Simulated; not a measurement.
# Sb_Ga in GaN (P6_3mc), charge +2

How does the lattice of GaN (P6_3mc) respond to Sb_Ga at charge +2, and which states lie at the filling edge? The model is a cell of 72 host atoms with 1 Ga taken out and 1 Sb put in.

Program: an electronic-structure code. Level of theory: plane-wave PAW DFT, r2SCAN; relaxation and single points of a defect supercell at fixed charge in a uniform background. Results are calculated unless marked as measured.

### Step 1. The starting structure

The cell holds 72 atoms: 35 Ga, 36 N and 1 Sb. Cell: a = 9.550 Å, b = 9.550 Å, c = 10.368 Å, α = 90.0°, β = 90.0°, γ = 120.0°. It derives from GaN (space group P6_3mc). Nearest the centre at fractional (0.444, 0.556, 0.500): Sb34 at 0.00 Å, N11 at 1.95 Å, N43 at 1.95 Å, N35 at 1.95 Å, N40 at 1.95 Å, Ga9 at 3.18 Å, Ga13 at 3.18 Å, Ga41 at 3.18 Å. The cell carries charge +2.

As a file:

```xyz
72
Lattice="9.5498 0.0000 0.0000 -4.7749 8.2704 0.0000 0.0000 0.0000 10.3677" Properties=species:S:1:pos:R:3 pbc="T T T"
Ga    1.5916    0.9189    2.5873
Ga    0.0000    1.8379    5.1792
N     1.5916    0.9189    4.5405
N     0.0000    1.8379    1.9486
Ga    1.5916    0.9189    7.7711
Ga    0.0000    1.8379   10.3630
N     1.5916    0.9189    9.7243
N     0.0000    1.8379    7.1324
Ga    0.0000    3.6757    2.5873
Ga   -1.5916    4.5947    5.1792
N     0.0000    3.6757    4.5405
N    -1.5916    4.5947    1.9486
Ga    0.0000    3.6757    7.7711
Ga   -1.5916    4.5947   10.3630
N     0.0000    3.6757    9.7243
N    -1.5916    4.5947    7.1324
Ga   -1.5916    6.4325    2.5873
Ga   -3.1833    7.3515    5.1792
N    -1.5916    6.4325    4.5405
N    -3.1833    7.3515    1.9486
Ga   -1.5916    6.4325    7.7711
Ga   -3.1833    7.3515   10.3630
N    -1.5916    6.4325    9.7243
N    -3.1833    7.3515    7.1324
Ga    4.7749    0.9189    2.5873
Ga    3.1833    1.8379    5.1792
N     4.7749    0.9189    4.5405
N     3.1833    1.8379    1.9486
Ga    4.7749    0.9189    7.7711
Ga    3.1833    1.8379   10.3630
N     4.7749    0.9189    9.7243
N     3.1833    1.8379    7.1324
Ga    3.1833    3.6757    2.5873
Sb    1.5916    4.5947    5.1792
N     3.1833    3.6757    4.5405
N     1.5916    4.5947    1.9486
Ga    3.1833    3.6757    7.7711
Ga    1.5916    4.5947   10.3630
N     3.1833    3.6757    9.7243
N     1.5916    4.5947    7.1324
Ga    1.5916    6.4325    2.5873
Ga    0.0000    7.3515    5.1792
N     1.5916    6.4325    4.5405
N     0.0000    7.3515    1.9486
Ga    1.5916    6.4325    7.7711
Ga    0.0000    7.3515   10.3630
N     1.5916    6.4325    9.7243
N     0.0000    7.3515    7.1324
Ga    7.9582    0.9189    2.5873
Ga    6.3665    1.8379    5.1792
N     7.9582    0.9189    4.5405
N     6.3665    1.8379    1.9486
Ga    7.9582    0.9189    7.7711
Ga    6.3665    1.8379   10.3630
N     7.9582    0.9189    9.7243
N     6.3665    1.8379    7.1324
Ga    6.3665    3.6757    2.5873
Ga    4.7749    4.5947    5.1792
N     6.3665    3.6757    4.5405
N     4.7749    4.5947    1.9486
Ga    6.3665    3.6757    7.7711
Ga    4.7749    4.5947   10.3630
N     6.3665    3.6757    9.7243
N     4.7749    4.5947    7.1324
Ga    4.7749    6.4325    2.5873
Ga    3.1833    7.3515    5.1792
N     4.7749    6.4325    4.5405
N     3.1833    7.3515    1.9486
Ga    4.7749    6.4325    7.7711
Ga    3.1833    7.3515   10.3630
N     4.7749    6.4325    9.7243
N     3.1833    7.3515    7.1324
```

The host's dielectric constants go in as inputs: (5.83, 5.83, 6.02) for the electrons alone, (10.10, 10.10, 11.19) with the ions, computed on the host (DFPT, PBEsol, on the r2SCAN cell), and a cell off the functional's own equilibrium shifts the ionic part.

The cell's shortest repeat is 9.5 Å.

### Step 2. Geometry, r2SCAN

Random displacements of about 0.05 Å break the site symmetry at the start, so that the relaxation can reach a distorted minimum if there is one. Forces are taken at one point at (¼, ¼, ¼). The cell holds 2 electrons fewer than the neutral one, with a uniform background that keeps it neutral on the whole.

Input file qp2.relax/input.yaml:

```yaml
crystal:
  lattice:
    - [3.18327254, 0.0, 0.0]
    - [-1.59163627, 2.75679489, 0.0]
    - [0.0, 0.0, 5.18383161]
  atoms:
    - { symbol: Ga, position: [0.66666667, 0.33333333, 0.49910624] }
    - { symbol: Ga, position: [0.33333333, 0.66666667, 0.99910624] }
    - { symbol: "N", position: [0.66666667, 0.33333333, 0.87589376] }
    - { symbol: "N", position: [0.33333333, 0.66666667, 0.37589376] }
  supercell: [3, 3, 2]
  defects: [{ substitution: { at: 33, symbol: Sb } }]
total_charge: 2
basis:
  ecutwfc: 500
  xc_grid: 2
hamiltonian:
  xc: r2scan
  pseudopotentials: { kind: paw, paw: { folder: soft_1 } }
kpoints:
  mp_grid: { grid: [1, 1, 1], shift: [0.25, 0.25, 0.25] }
scf:
  occupations: { method: fixed }
  max_iter: 60
output:
  forces: true
  charged_corrections: { epsilon: [5.83, 5.83, 6.02], static_epsilon: [10.1, 10.1, 11.19] }
relax:
  f_tol: 0.02
  max_steps: 80
  random_displacement: { amplitude: 0.05, seed: 9493 }
checkpoint:
  write: "../qp2.relax.run"
  compress: false
  write_wavefunctions: true
  write_every: 100000
```

Started as:

```bash
> dft run input.yaml --threads 4 --pin off --max-ram 15073MiB --backend cpu --events-out ev --progress --plain --runs-dir out
```

Numbers of over 12 decimals in the logs are rounded to 6 here.

Log:

```text
[... repeated set-up lines and file paths are left out, and long positions are rounded to six places ...]
Engine: dft, aarch64-unknown-linux-gnu
Pseudopotentials: kind: paw
Pseudopotential: Ga, paw, valence charge 13, recommended cutoff 500 eV (meta_gga), soft_1/Ga.paw
Pseudopotential: N, paw, valence charge 5, recommended cutoff 500 eV (meta_gga), soft_1/N.paw
Pseudopotential: Sb, paw, valence charge 15, recommended cutoff 500 eV (meta_gga), soft_1/Sb.paw
Functional definition: r2SCAN
  parameter k0 = 0.174
  parameter k1 = 0.065
  parameter a1 = 4.9479
  exchange = r2scan_x(k0 = k0, k1 = k1, a1 = a1)
  correlation = r2scan_c
Crystal: 72 atoms, lattice volume = 818.845 Å³
Basis set: ecut = 500 eV, 20899 PW (Γ), exchange–correlation on 144×144×160 points (8 copies of the dense FFT grid, shifted against one another)
Bands: 396, of which v1, the nominal top of the filled ones, is band 324 counted from 1 (323 counted from 0)
Symmetry: 1 space group operations
k-points: 1
Non-local potential: Ga, projectors of the file, l = 0: 2, l = 1: 2, l = 2: 3, l = 3: 1
Non-local potential: N, projectors of the file, l = 0: 2, l = 1: 2, l = 2: 1
Non-local potential: Sb, projectors of the file, l = 0: 2, l = 1: 2, l = 2: 2, l = 3: 1
PAW form: soft (Blöchl's): semilocal exchange-correlation on the pseudo side does not see the compensation charge
PAW frozen core: Ga, regenerated for the run's functional (the file was generated under x = pbe(κ = 0.804, μ = 0.219515), c = pbe(β = 0.066725))
PAW frozen core: N, regenerated for the run's functional (the file was generated under x = pbe(κ = 0.804, μ = 0.219515), c = pbe(β = 0.066725))
PAW frozen core: Sb, regenerated for the run's functional (the file was generated under x = pbe(κ = 0.804, μ = 0.219515), c = pbe(β = 0.066725))
PAW one-centre angular grid: Ga, 590 points (default); XC on 160 Gauss nodes
PAW one-centre angular grid: N, 302 points (default); XC on 160 Gauss nodes
PAW one-centre angular grid: Sb, 590 points (default); XC on 160 Gauss nodes
Initial density: superposition of atomic densities (chi_scale 0.1, normalization cell, long waves kept (reshape's long-wave potential 0.08 eV rms))
Initial wavefunctions: pseudopotential atomic-orbital guess
Functional: x = r2scan, c = r2scan; τ floored in thin density (d = 2e-4 eV/Å³)
SCF iter   1: F=—  HF=-153101.783085 eV  |F-HF|=—  |Δ(HF+E_count)|=         —  Δρ=1.26e-1  dr2=1.05e2  dr2_τ=1.03e1  ethr=3.10e-3  ⟨swp⟩=5.0  Hψ=1046  notcnv=0  defer=68
preconditioner: auto → Resta (q_TF=auto, 2.624 Å⁻¹)  ε∞=4.2  [insulator: Δε(μ)=4.474 eV  Ē_g=18.352 eV  n_scr=236 (ndim 8)  ℏωp=33.0 eV  f_vac=0.000  ε∞_Penn≈4.2]
SCF iter   2: F=—  HF=-153077.389785 eV  |F-HF|=—  |Δ(HF+E_count)|=    2.44e1  Δρ=5.44e-2  dr2=1.51e1  dr2_τ=1.42e0  ethr=3.10e-3  ⟨swp⟩=3.0  Hψ=759  notcnv=0  defer=70
SCF iter   3: F=—  HF=-153077.560984 eV  |F-HF|=—  |Δ(HF+E_count)|=   1.71e-1  Δρ=1.84e-2  dr2=2.32e0  dr2_τ=1.53e-1  ethr=2.33e-3  ⟨swp⟩=3.0  Hψ=437  notcnv=0  defer=70
SCF iter   4: F=—  HF=-153077.366160 eV  |F-HF|=—  |Δ(HF+E_count)|=   1.95e-1  Δρ=4.58e-3  dr2=1.05e-1  dr2_τ=4.37e-3  ethr=3.59e-4  ⟨swp⟩=4.0  Hψ=652  notcnv=0  defer=70
SCF iter   5: F=—  HF=-153077.428477 eV  |F-HF|=—  |Δ(HF+E_count)|=   6.23e-2  Δρ=1.46e-3  dr2=1.88e-2  dr2_τ=1.94e-3  ethr=1.61e-5  ⟨swp⟩=3.0  Hψ=755  notcnv=0  defer=70
SCF iter   6: F=—  HF=-153077.420522 eV  |F-HF|=—  |Δ(HF+E_count)|=   7.96e-3  Δρ=4.33e-4  dr2=1.82e-3  dr2_τ=9.08e-5  ethr=2.90e-6  ⟨swp⟩=3.0  Hψ=651  notcnv=0  defer=70
SCF iter   7: F=—  HF=-153077.421384 eV  |F-HF|=—  |Δ(HF+E_count)|=   8.62e-4  Δρ=1.80e-4  dr2=2.67e-4  dr2_τ=2.73e-5  ethr=2.81e-7  ⟨swp⟩=2.0  Hψ=722  notcnv=0  defer=70
SCF iter   8: F=—  HF=-153077.421370 eV  |F-HF|=—  |Δ(HF+E_count)|=   1.37e-5  Δρ=6.41e-5  dr2=3.32e-5  dr2_τ=2.20e-6  ethr=4.13e-8  ⟨swp⟩=2.0  Hψ=647  notcnv=0  defer=70
SCF iter   9: F=-153077.421373 eV  HF=-153077.421375 eV  |F-HF|=2.13e-6  |Δ(HF+E_count)|=   4.32e-6  Δρ=2.16e-5  dr2=4.04e-6  dr2_τ=3.45e-7  ethr=1.54e-9  ⟨swp⟩=4.0  Hψ=1328  notcnv=0
SCF 1 converged in 9 iterations: F = -153077.421373 eV  dr2 = 4.04e-6
  greatest PAW one-centre occupation: 0.996 electrons in one spin orbital (limit 2), on the Sb atom at site 33 (counted from 0), in its partial waves of l = 2
relax step   1: F+E_penalty+E_count = -153077.42137257 eV  Δ(F+E_penalty+E_count) = +0.000e0 eV  max|allowed force component| = 2.551e0 eV/Å  Δτ_max = 0.0000 Å  (9 SCF iters, dr2 threshold 1.00e-5 eV, accepted)
[... the SCF cycles and remarks between the steps are left out from here to the last step ...]
relax step   2: F+E_penalty+E_count = -153079.28681193 eV  Δ(F+E_penalty+E_count) = -1.865e0 eV  max|allowed force component| = 9.352e-1 eV/Å  Δτ_max = 0.0985 Å  (7 SCF iters, dr2 threshold 1.00e-4 eV, accepted)
relax step   3: F+E_penalty+E_count = -153079.78485720 eV  Δ(F+E_penalty+E_count) = -4.980e-1 eV  max|allowed force component| = 2.066e-1 eV/Å  Δτ_max = 0.0632 Å  (6 SCF iters, dr2 threshold 5.47e-5 eV, accepted)
relax step   4: F+E_penalty+E_count = -153079.79292279 eV  Δ(F+E_penalty+E_count) = -8.066e-3 eV  max|allowed force component| = 2.296e-2 eV/Å  Δτ_max = 0.0086 Å  (6 SCF iters, dr2 threshold 2.67e-6 eV, accepted)
relax step   5: F+E_penalty+E_count = -153079.79112781 eV  Δ(F+E_penalty+E_count) = +1.795e-3 eV  max|allowed force component| = 5.009e-2 eV/Å  Δτ_max = 0.0062 Å  (6 SCF iters, rejected (line search))
SCF iter   1: F=—  HF=-153079.789489 eV  |F-HF|=—  |Δ(HF+E_count)|=         —  Δρ=1.31e-3  dr2=4.68e-3  dr2_τ=1.32e-2  ethr=7.37e-6  ⟨swp⟩=5.0  Hψ=932  notcnv=0  defer=70
SCF iter   2: F=—  HF=-153079.792548 eV  |F-HF|=—  |Δ(HF+E_count)|=   3.06e-3  Δρ=6.79e-4  dr2=1.24e-3  dr2_τ=2.20e-5  ethr=7.22e-7  ⟨swp⟩=2.0  Hψ=753  notcnv=0  defer=70
SCF iter   3: F=—  HF=-153079.792628 eV  |F-HF|=—  |Δ(HF+E_count)|=   7.99e-5  Δρ=9.15e-5  dr2=5.62e-5  dr2_τ=8.44e-6  ethr=1.91e-7  ⟨swp⟩=2.0  Hψ=652  notcnv=0  defer=70
SCF iter   4: F=—  HF=-153079.793167 eV  |F-HF|=—  |Δ(HF+E_count)|=   5.39e-4  Δρ=4.97e-5  dr2=1.90e-5  dr2_τ=2.96e-6  ethr=8.67e-9  ⟨swp⟩=2.0  Hψ=652  notcnv=0  defer=63
SCF iter   5: F=—  HF=-153079.793165 eV  |F-HF|=—  |Δ(HF+E_count)|=   1.18e-6  Δρ=1.44e-5  dr2=1.51e-6  dr2_τ=8.99e-8  ethr=2.93e-9  ⟨swp⟩=2.0  Hψ=652  notcnv=0  defer=63
SCF iter   6: F=-153079.793166 eV  HF=-153079.793166 eV  |F-HF|=2.99e-8  |Δ(HF+E_count)|=   3.72e-7  Δρ=3.39e-6  dr2=5.75e-8  dr2_τ=3.95e-9  ethr=1.54e-11  ⟨swp⟩=3.0  Hψ=1596  notcnv=0
SCF 6 converged in 6 iterations: F = -153079.793166 eV  dr2 = 5.75e-8
relax step   6: F+E_penalty+E_count = -153079.79316581 eV  Δ(F+E_penalty+E_count) = -2.430e-4 eV  max|allowed force component| = 5.672e-3 eV/Å  Δτ_max = 0.0020 Å  (6 SCF iters, accepted)
NSCF: frozen V_eff on 1 k-points
the band table was solved once a step of the walk had ended and its energy, with any forces and stress, was formed, with the checks that follow a solve (1553 applications of the Hamiltonian). They found nothing against the state; [...]
iter 1 solved again at ethr=8.82e-12 eV; its pass at ethr=3.10e-3 eV (dr2=5.71e-8 eV) is discarded
SCF iter   1: F=—  HF=-153079.793166 eV  |F-HF|=—  |Δ(HF+E_count)|=         —  Δρ=3.39e-6  dr2=5.75e-8  dr2_τ=3.95e-9  ethr=8.82e-12  ⟨swp⟩=1.0  Hψ=1101  notcnv=0
SCF iter   2: F=-153079.793166 eV  HF=-153079.793166 eV  |F-HF|=2.76e-8  |Δ(HF+E_count)|=   3.84e-8  Δρ=2.01e-6  dr2=2.00e-8  dr2_τ=6.80e-10  ethr=8.82e-12  ⟨swp⟩=4.0  Hψ=1086  notcnv=0
SCF 7 converged in 2 iterations: F = -153079.793166 eV  dr2 = 2.00e-8
NSCF: frozen V_eff on 1 k-points
the band table was solved once a step of the walk had ended and its energy, with any forces and stress, was formed, with the checks that follow a solve (1129 applications of the Hamiltonian). They found nothing against the state; [...]
SCF converged after 2 iterations
Free energy (F): -153079.793166 eV
Harris-Foulkes:  -153079.793166 eV  (|F-HF|=2.76e-8)
Internal energy: -153079.793166 eV  (E = F + TS)
E sigma→0 (E₀):  -153079.793166 eV
Fermi energy:    9.371171 eV
--- Per-component energies (eV) ---
  E_band       = -580.234489
  E_kinetic    = 8686.069344
  E_local      = -50891.178414  (includes V_loc(G=0)·N_el)
  E_nonlocal   = -1428.266183
  E_hartree    = 32026.726131
  E_xc         = -4186.607746
  E_vxc        = -5053.201318  (∫ρ·V_xc dr)
  E_paw        = -79650.950542  (= ΣΔE_a)
  E_vpaw       = -16222.581367  (= ΣTr[D̂ρ^β])
  E_aug_tail   = 0.000918  (compensation charges beyond the density's cutoff)
  E_vtau       = 275.470829  (kinetic-family band-sum trace: ∫τ·v_τ [+ j·A + Jᵃ·Aᵃ] dr)
  E_ewald      = -57612.171111
  E_core_change = -23.415563  (= ΣΔE_core)
  E_smearing   = -0.000000  (= −TS)
  E_closure    = 0.000000  (closes the sum)
  E_deformation_potential = 36.556782  (in the stress; not in F)
  Σ components = -153079.793166   (vs F -153079.793166, Δ=0.00e0)
--- Forces (eV/Å), atoms counted from 1 ---
  atom   1  Ga    -0.00189365     0.00123204    -0.00131801
  atom   2  Ga     0.00041188    -0.00111855     0.00184854
  [... 6 atoms left out ...]
  atom   9  Ga     0.00072812    -0.00205409     0.00385757
  [... 1 atom left out ...]
  atom  11  N      0.00174785     0.00120807     0.00136573
  [... 1 atom left out ...]
  atom  13  Ga     0.00106191     0.00082229    -0.00243601
  [... 19 atoms left out ...]
  atom  33  Ga    -0.00090106    -0.00046671     0.00055970
  atom  34  Sb    -0.00570751     0.00265452    -0.00111600
  atom  35  N     -0.00232743     0.00276046     0.00293865
  [... 4 atoms left out ...]
  atom  40  N     -0.00041327    -0.00212279    -0.00535783
  atom  41  Ga    -0.00152204    -0.00119790     0.00502399
  [... 1 atom left out ...]
  atom  43  N     -0.00032839    -0.00024452     0.00104251
  [... 1 atom left out ...]
  atom  45  Ga    -0.00222372     0.00357671    -0.00198946
  [... 27 atoms left out ...]
  max |Σ_I F_I| component: 7.51e-3 eV/Å
--- Charged-cell corrections in eV (Makov–Payne, q = +2.000 e, ε = [10.100, 10.100, 11.190]) ---
  F (periodic)     = -153079.793166  (uncorrected; the corrections below are reported, never added to it)
  E_corr1          = +0.839508  (monopole, q²α_M/2ε̄L, of the cell on which ε is isotropic)
  F Makov-Payne    = -153078.953658  (F + E_corr1; no measured alignment; for a localised charge, not one spread in a band: unchecked)
  no potential alignment in this run, which stands beside a crystal: run the host's input off dft write-host-input, and read the two finished runs by dft place-levels (neither reads a slab, a wire or a sheet, whose cell leaves a vacuum)
--- Band table (eV) ---
  k-point 0: bands = ["-20.8929", "-20.8895", "-20.8870", "-20.7713", [... 388 left out ...] "18.6914", "18.7492", "18.8471", "18.9788"]
--- Relaxed structure (6 steps of the walk, 5 accepted, 0 SCFs on fresh bases) ---
  F+E_penalty+E_count = -153079.79316581 eV   max|allowed force component| = 5.672e-3 eV/Å
  atoms:
    - { symbol: Ga, position: [0.222845, 0.110441, 0.249382] }
    - { symbol: Ga, position: [0.106903, 0.215030, 0.502022] }
    [... 6 atoms left out ...]
    - { symbol: Ga, position: [0.220178, 0.442941, 0.242196] }
    [... 1 atom left out ...]
    - { symbol: N, position: [0.217198, 0.441664, 0.436786] }
    [... 1 atom left out ...]
    - { symbol: Ga, position: [0.215737, 0.440699, 0.754415] }
    [... 19 atoms left out ...]
    - { symbol: Ga, position: [0.557986, 0.443144, 0.242312] }
    - { symbol: Sb, position: [0.444935, 0.556194, 0.499229] }
    - { symbol: N, position: [0.558649, 0.442438, 0.436817] }
    [... 4 atoms left out ...]
    - { symbol: N, position: [0.445382, 0.555740, 0.692224] }
    - { symbol: Ga, position: [0.558217, 0.780957, 0.242185] }
    [... 1 atom left out ...]
    - { symbol: N, position: [0.559452, 0.783891, 0.436782] }
    [... 1 atom left out ...]
    - { symbol: Ga, position: [0.560433, 0.785354, 0.754407] }
    [... 27 atoms left out ...]
```

Elapsed: 3.5 min, on 4 threads of Arm Neoverse V1, shared host; peak memory 2.8 GiB.

The steps of the relaxation:

| step | energy less that of the first step (eV) | largest force component (eV/Å) |
| --- | --- | --- |
| 1 | 0.0000 | 2.5513 |
| 2 | -1.8654 | 0.9352 |
| 3 | -2.3635 | 0.2066 |
| 4 | -2.3716 | 0.0230 |
| 5 | -2.3698 | 0.0501 |
| 6 | -2.3718 | 0.0057 |

Relaxation step 5 was tried and not accepted.

The atoms that moved most (Å, from the sites as typed, ahead of the random displacement, the mean shift of all atoms taken out):

| atom | dx | dy | dz | length |
| --- | --- | --- | --- | --- |
| Ga41 | 0.004 | 0.024 | -0.083 | 0.087 |
| Ga9 | -0.019 | -0.015 | -0.083 | 0.087 |
| Ga33 | 0.023 | -0.013 | -0.082 | 0.086 |
| Ga37 | 0.055 | -0.032 | 0.043 | 0.077 |
| Ga13 | -0.051 | -0.033 | 0.043 | 0.075 |
| Ga45 | 0.004 | 0.060 | 0.043 | 0.074 |
| Ga42 | -0.050 | 0.042 | 0.018 | 0.068 |
| Ga10 | -0.062 | 0.022 | 0.018 | 0.068 |

The largest force component ends at 0.0057 eV/Å, within the tolerance of 0.02 eV/Å. The energy fell by 2.37 eV, counted from the randomly displaced start.

Neighbours of Sb34 at the end:

| atom | distance (Å) |
| --- | --- |
| N35 | 1.989 |
| N43 | 1.991 |
| N11 | 1.992 |
| N40 | 2.001 |
| N36 | 3.200 |
| Ga42 | 3.240 |
| Ga10 | 3.240 |
| Ga26 | 3.242 |
| Ga58 | 3.243 |
| Ga2 | 3.243 |
| Ga66 | 3.243 |
| Ga9 | 3.249 |
| Ga41 | 3.249 |
| Ga45 | 3.254 |
| Ga33 | 3.254 |
| Ga13 | 3.255 |

(Continued in part 2 of 2.)

[Logs are printed without paths, hosts, clocks, repeated set-up lines and the standing remarks that a program may print on its own settings, such as how far it seeks lower states.]

[Hosts, paths, dates, database ids (printed as entryN), source tags and the programs' standing remarks are cut or masked in the printed files.]

[A defect's name tells the site on which it was built; relaxed atoms can leave that site.]

[For some hosts the program warned that the k-mesh of the response run may be too coarse for force constants and the static dielectric constant; such warnings are not shown here.]
